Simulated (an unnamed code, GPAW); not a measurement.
# Energy-loss spectra of NaTaSe2 (model structure) at finite momentum

What would EELS show for NaTaSe2 (model structure) at finite q? The structure is a model built here, which may or may not match a known phase. It was built so: All S replaced by Se and V replaced by Ta in the R3m structure of NaVS2. The cell is first relaxed with the unnamed code.

Method: DFT, PBE, plane-wave PAW (GPAW data sets), scalar-relativistic, RPA, finite momentum transfer, in GPAW 26.7.0.

### Step 1. The structure

It takes space group R3m (No. 160, trigonal). The conventional cell has a = 3.614 Å, b = 3.614 Å, c = 22.701 Å, α = 90.00°, β = 90.00°, γ = 120.00°. Nearest to Ta lie 6 Se at 2.45 to 2.58 Å. Nearest to Se lie 3 Ta at 2.58 Å and 3 Na at 3.03 Å. Nearest to Se lie 3 Ta at 2.45 Å and 3 Na at 3.31 Å. Nearest to Na lie 6 Se at 3.03 to 3.31 Å. All S replaced by Se and V replaced by Ta in the R3m structure of NaVS2. Farther neighbours and most contacts between anions are not listed.

### Step 2. Relaxation

Spectra hang on bond lengths, so the cell is first brought to its minimum.

This step: DFT, PBE, plane-wave PAW, default files, scalar-relativistic, relaxation (unnamed code).

Contents of input.yaml:

```yaml
crystal:
  lattice:
    - [1.8067767474, 1.0431430415, 7.5669351]
    - [-1.8067767474, 1.0431430415, 7.5669351]
    - [0.0, -2.086286083, 7.5669351]
  atoms:
    - { symbol: Ta, position: [0.0, 0.0, 0.0] }
    - { symbol: Se, position: [0.6, 0.6, 0.6] }
    - { symbol: Se, position: [0.39, 0.39, 0.39] }
    - { symbol: Na, position: [0.17, 0.17, 0.17] }
kpoints:
  mp_grid: { grid: [7, 7, 7] }
scf:
  occupations: { method: fermi_dirac, width: 0.05 }
hamiltonian:
  xc: pbe
output:
  forces: true
  stress: true
relax:
  f_tol: 0.02
  max_steps: 50
  cell: {}
```

Started as:

```console
> dft run input.yaml --threads 1 --pin off --max-ram 4096MiB --backend cpu --events-out ev --progress --plain --runs-dir out
```

Numbers of over 12 decimals in the logs are rounded to 6 here.

The program printed:

```text
[...]
cell:  # Å, volume = 84.6005 Å³
    - [1.785363, 1.030780, 7.661771]
    - [-1.785363, 1.030780, 7.661771]
    - [0, -2.061560, 7.661771]
  atoms:
    - { symbol: Ta, position: [-0.0015117, -0.0015117, -0.0015117] }
    - { symbol: Se, position: [0.593135, 0.593135, 0.593135] }
    - { symbol: Se, position: [0.403715, 0.403715, 0.403715] }
    - { symbol: Na, position: [0.164662, 0.164662, 0.164662] }
[key lines of the parts left out:]
SCF converged after 7 iterations
Free energy (F): -22359.970156 eV
Fermi energy:    11.159992 eV
P = ⅓ Tr σ = -0.0138 GPa (-0.138 kbar)
```

It took 61 s on 1 thread of Arm Neoverse V2, shared host; peak memory 0.39 GiB.

The steps of the relaxation:

| step | energy less that of the first step (eV) | largest force component (eV/Å) | pressure (GPa) | volume (Å³) |
| --- | --- | --- | --- | --- |
| 1 | 0.0000 | 4.3976 | 11.38 | 85.57 |
| 2 | -0.7899 | 0.6586 | -0.96 | 88.88 |
| 3 | -0.8290 | 0.3256 | -1.16 | 87.60 |
| 4 | -0.8615 | 0.1453 | -0.03 | 84.04 |
| 5 | -0.8644 | 0.0227 | 0.00 | 84.65 |
| 6 | -0.8645 | 0.0022 | -0.01 | 84.60 |
| 7* | -0.8644 | 0.0022 | -0.01 | 84.60 |

Relaxation steps marked * repeat the geometry before them on a plane-wave basis chosen anew for their cell, so energy and pressure can jump there.

Forces are held to the 6 operations that the run works with; a distortion that breaks them can't arise in this run.

| conventional cell, symmetrised | before | after | change |
| --- | --- | --- | --- |
| a (Å) | 3.614 | 3.571 | -1.2 % |
| b (Å) | 3.614 | 3.571 | -1.2 % |
| c (Å) | 22.701 | 22.985 | +1.3 % |
| volume (Å³/atom) | 21.39 | 21.15 | -1.1 % |

The atoms that moved most (Å, as changes of fractional coordinates times the final cell):

| atom | dx | dy | dz | length |
| --- | --- | --- | --- | --- |
| Se3 | 0.000 | 0.000 | 0.315 | 0.315 |
| Se2 | 0.000 | 0.000 | -0.158 | 0.158 |
| Na4 | 0.000 | 0.000 | -0.123 | 0.123 |
| Ta1 | 0.000 | 0.000 | -0.035 | 0.035 |

The relaxed structure:

```cif
data_structure
_symmetry_space_group_name_H-M 'P 1'
_symmetry_Int_Tables_number 1
_cell_length_a 7.9343
_cell_length_b 7.9343
_cell_length_c 7.9343
_cell_angle_alpha 26.008
_cell_angle_beta 26.008
_cell_angle_gamma 26.008
_cell_volume 84.60
loop_
_atom_site_label
_atom_site_type_symbol
_atom_site_fract_x
_atom_site_fract_y
_atom_site_fract_z
_atom_site_occupancy
Ta1 Ta 0.99849 0.99849 0.99849 1
Se2 Se 0.59313 0.59313 0.59313 1
Se3 Se 0.40371 0.40371 0.40371 1
Na4 Na 0.16466 0.16466 0.16466 1
```

The relaxation ends with a largest force component of 0.0022 eV/Å and a pressure of -0.01 GPa.

### Step 3. Ground state

First the ground state: is it a metal or has it a gap?

This step: DFT, PBE, plane-wave PAW (GPAW data sets), scalar-relativistic, ground state (GPAW 26.7.0).

Contents of gs.py:

```python
from ase import Atoms
from ase.dft.bandgap import bandgap
from gpaw import GPAW, PW, FermiDirac

atoms = Atoms(['Ta', 'Se', 'Se', 'Na'],
              cell=[[1.785363421683, 1.030780052110, 7.661770996900],
                    [-1.785363421683, 1.030780052110, 7.661770996900],
                    [0.000000000000, -2.061560104220, 7.661770996900]],
              scaled_positions=[[0.998488295600, 0.998488295600, 0.998488295600],
                                [0.593134509500, 0.593134509500, 0.593134509500],
                                [0.403714880800, 0.403714880800, 0.403714880800],
                                [0.164662314200, 0.164662314200, 0.164662314200]],
              pbc=[True, True, True])
atoms.calc = GPAW(mode=PW(500), xc='PBE', kpts={'size': (7, 7, 7), 'gamma': True},
                  occupations=FermiDirac(0.05), maxiter=150, txt='gs.txt')
print('energy (eV)', atoms.get_potential_energy())
print('Fermi level (eV)', atoms.calc.get_fermi_level())
print('valence electrons', atoms.calc.get_number_of_electrons())
print('gap (eV)', bandgap(atoms.calc, output=None)[0])
print('direct gap (eV)', bandgap(atoms.calc, direct=True, output=None)[0])
atoms.calc.write('gs.gpw')
```

Started as:

```console
> OMP_NUM_THREADS=1 python gs.py
```

The program printed:

```text
__  _  _
 | _ |_)|_||  |
 |__||  | ||/\| - 26.7.0

Versions:
  Python: 3.12.14
  ASE:    3.29.0
  Numpy:  2.5.5
  Scipy:  1.18.1
  Libxc:  7.0.0

Input parameters:
  mode=PW(ecut=500.0),
  kpts=MonkhorstPack(size=(7, 7, 7), gamma=True),
  maxiter=150,
  occupations=Occupations(name='fermi-dirac', width=0.05, fixmagmom=False),
  xc=XC(name='PBE')

Diagonalizing LCAO Hamiltonian
Converting LCAO to pw mode

       Ta

[...]
| band index |      eig [eV] | occ [0-2] |
|          0 |       -61.370 |     2.000 |
|        ... |               |           |
|         10 |         3.936 |     2.000 |
|         11 |         3.936 |     2.000 |
[...]
|         22 |        13.604 |     0.000 |
|         23 |        16.016 |     0.000 |

No gap
No difference between direct/indirect transitions

--- standard output ---
energy (eV) -21.326554
Fermi level (eV) 7.498908
valence electrons 32.0
gap (eV) 0.0
direct gap (eV) 0.0
[key lines of the parts left out:]
Converged in 10 steps
Free energy:     -21.331127
dipole moment: (0.000000, -0.000000, 70.840964)  # |e|*Ang
```

Numbers from this step:

| Item | Value |
| --- | --- |
| energy | -21.33 eV |
| Fermi energy | 7.499 eV |
| electrons | 32 |

There are states at the Fermi level within the smearing, so the occupations stay smeared.

### Step 4. Bands for the response

The response needs many more empty bands than the density does.

This step: DFT, PBE, plane-wave PAW (GPAW data sets), scalar-relativistic, bands at fixed density (GPAW 26.7.0).

Contents of nscf.py:

```python
from ase.dft.bandgap import bandgap
from gpaw import GPAW, FermiDirac

calc = GPAW('gs.gpw').fixed_density(kpts={'size': (10, 10, 10), 'gamma': True}, nbands=63, convergence={'bands': 57},
                                    occupations=FermiDirac(0.05), txt='nscf.txt')
print('gap (eV)', bandgap(calc, output=None)[0])
print('direct gap (eV)', bandgap(calc, direct=True, output=None)[0])
print('top band over the Fermi level (eV)', min(calc.get_eigenvalues(kpt=k)[56] for k in range(len(calc.get_ibz_k_points()))) - calc.get_fermi_level())
calc.write('full.gpw', mode='all')
```

Started as:

```console
> OMP_NUM_THREADS=1 python nscf.py
```

The program printed:

```text
Diagonalizing LCAO Hamiltonian
Converting LCAO to pw mode
convergence criteria:
- Maximum integral of absolute [eigenst]ate change: 4e-08 eV^2 / valence electron
maximum number of iterations: 150

SCF iterations
|iter     |      energy | eigst |  dens |
|iter:   1||             | +3.48 |       |
|iter:   2||             | +2.25 |       |
|iter:   3||             | +1.09 |       |
[...]
|iter:  11||             | -6.52 |       |
|iter:  12||             | -7.10 |       |
|iter:  13||             | -7.51c|       |
SCF steps: 13
  __  _  _
 | _ |_)|_||  |
 |__||  | ||/\| - 26.7.0

Versions:
  Python: 3.12.14
  ASE:    3.29.0
  Numpy:  2.5.5
  Scipy:  1.18.1
  Libxc:  7.0.0

Input parameters:
  mode=PW(ecut=500.0),
  convergence={'bands': 57},
  gpts=array([42, 42, 42]),
  kpts=MonkhorstPack(size=(10, 10, 10), gamma=True),
  maxiter=150,
  nbands=63,
  occupations=Occupations(name='fermi-dirac', width=0.05, fixmagmom=False),
  parallel={},
  xc=XC(name='PBE')

--- standard output ---
gap (eV) 0.0
direct gap (eV) 0.0
top band over the Fermi level (eV) 26.929531
```

### Step 5. Loss at finite momentum

The inverse dielectric function at finite momentum is what electrons and inelastic X-rays measure.

This step: DFT, PBE, plane-wave PAW (GPAW data sets), scalar-relativistic, RPA, finite momentum transfer (GPAW 26.7.0).

Contents of eels.py:

```python
import numpy as np
from gpaw.response.df import DielectricFunction

df = DielectricFunction('full.gpw', frequencies={'type': 'nonlinear', 'domega0': 0.03, 'omega2': 8},
                        ecut=60,
                        eta=0.1,
                        nbands=57,
                        txt='df.txt')
for i, q_c in enumerate([[0.1000000000, 0.0000000000, 0.0000000000], [0.2000000000, 0.0000000000, 0.0000000000], [0.5000000000, 0.0000000000, 0.0000000000]]):
    df.get_eels_spectrum(xc='RPA', q_c=np.array(q_c), filename=f'eels_{i}.csv')
```

Started as:

```console
> OMP_NUM_THREADS=1 python eels.py
```

The program printed:

```text
Using integrator: PointIntegrator
NonLinearFrequencyDescriptor(from 0.000 to 99.342 eV, 540 points)
Nonperiodic BCs:  [False False False]
Using integrator: PointIntegrator
NonLinearFrequencyDescriptor(from 0.000 to 99.342 eV, 540 points)
Nonperiodic BCs:  [False False False]
Using integrator: PointIntegrator

Calculating chi0 body with:
    Ground state adapter containing:
    Number of spins: 1
    Number of kpoints: 1000
    Number of irreducible kpoints: 116
    Number of completely occupied states: 15
    Number of partially occupied states: 18

    Linear response parametrization:
    q_c: [0.1, 0.0, 0.0]
    Number of frequency points: 540
    Planewave cutoff: 60.0
    Number of bands: 57
    Number of planewaves: 85
    Broadening (eta): 0.1

Integrating chi0 body.

Symmetries of q_c:
    Direct symmetries (Uq -> q): 2
    Indirect symmetries (TUq -> q): 0
In total 2 allowed symmetries.

550 groups of equivalent kpoints. 45.000000% reduction.

Integral kind: spectral function
```

This step gave:

| Item | Value |
| --- | --- |
| centre of weight of the strongest loss peak in the window | 18.97 eV |

|q| = 0.21 Å⁻¹. The momentum lies along (0.86, 0.50, 0.13); shown as far as the bands summed reach, 27 eV; sum at mesh points, not converged in k. Table of loss function −Im 1/ε(q,E), q = 0.21 Å⁻¹ by energy loss; read off at these points:

| energy loss (eV) | loss function −Im 1/ε(q,E), q = 0.21 Å⁻¹ |
| --- | --- |
| 0.00 | 0 |
| 0.50 | 0.00961 |
| 1.00 | 0.0163 |
| 1.50 | 0.0618 |
| 2.00 | 0.141 |
| 2.50 | 0.225 |
| 3.00 | 0.168 |
| 3.50 | 0.124 |
| 4.00 | 0.114 |
| 4.50 | 0.112 |
| 5.00 | 0.103 |
| 5.50 | 0.125 |
| 6.00 | 0.126 |
| 6.50 | 0.141 |
| 7.00 | 0.154 |
| 7.50 | 0.179 |
| 8.00 | 0.228 |
| 8.50 | 0.260 |
| 9.00 | 0.278 |
| 9.50 | 0.284 |
| 10.00 | 0.309 |
| 10.50 | 0.385 |
| 11.00 | 0.406 |
| 11.50 | 0.457 |
| 12.00 | 0.484 |
| 12.50 | 0.541 |
| 13.00 | 0.630 |
| 13.50 | 0.647 |
| 14.00 | 0.831 |
| 14.50 | 0.829 |
| 15.00 | 0.974 |
| 15.50 | 1.02 |
| 16.00 | 1.20 |
| 16.50 | 1.45 |
| 17.00 | 1.83 |
| 17.50 | 1.87 |
| 18.00 | 1.97 |
| 18.50 | 2.29 |
| 18.74 | 2.37 |
| 19.00 | 2.23 |
| 19.50 | 2.15 |
| 20.00 | 2.08 |
| 20.50 | 1.92 |
| 21.00 | 1.66 |
| 21.50 | 1.41 |
| 22.00 | 1.17 |
| 22.50 | 1.18 |
| 23.00 | 1.02 |
| 23.50 | 0.915 |
| 24.00 | 0.824 |
| 24.50 | 0.699 |
| 25.00 | 0.619 |
| 25.50 | 0.547 |
| 26.00 | 0.485 |
| 26.50 | 0.459 |

The loss function −Im 1/ε(q,E), q = 0.21 Å⁻¹ has its highest peak at 18.7 eV.

### Step 6. Summary of results

| Property | Result |
| --- | --- |
| centre of weight of the strongest loss peak in the window (loss at finite momentum, q = 0.20 per Å) | 19.0 eV |

What this shows: At q = 0.21 Å⁻¹ the loss function has distinct maxima near 2.6 eV and 18.7 eV. Heights and fine structure depend on the k-mesh and the broadening typed. Spin-orbit coupling is left out although heavy atoms are present. The window ends at 27 eV, and stronger loss can lie above it. 

[Machine, clock and banner lines and Python warnings are left out of the logs.]

[Logs are printed without paths, hosts, clocks, repeated set-up lines and the standing remarks that a program may print on its own settings, such as how far it seeks lower states.]

[Hosts, paths, dates, database ids (printed as entryN), source tags and the programs' standing remarks are cut or masked in the printed files.]
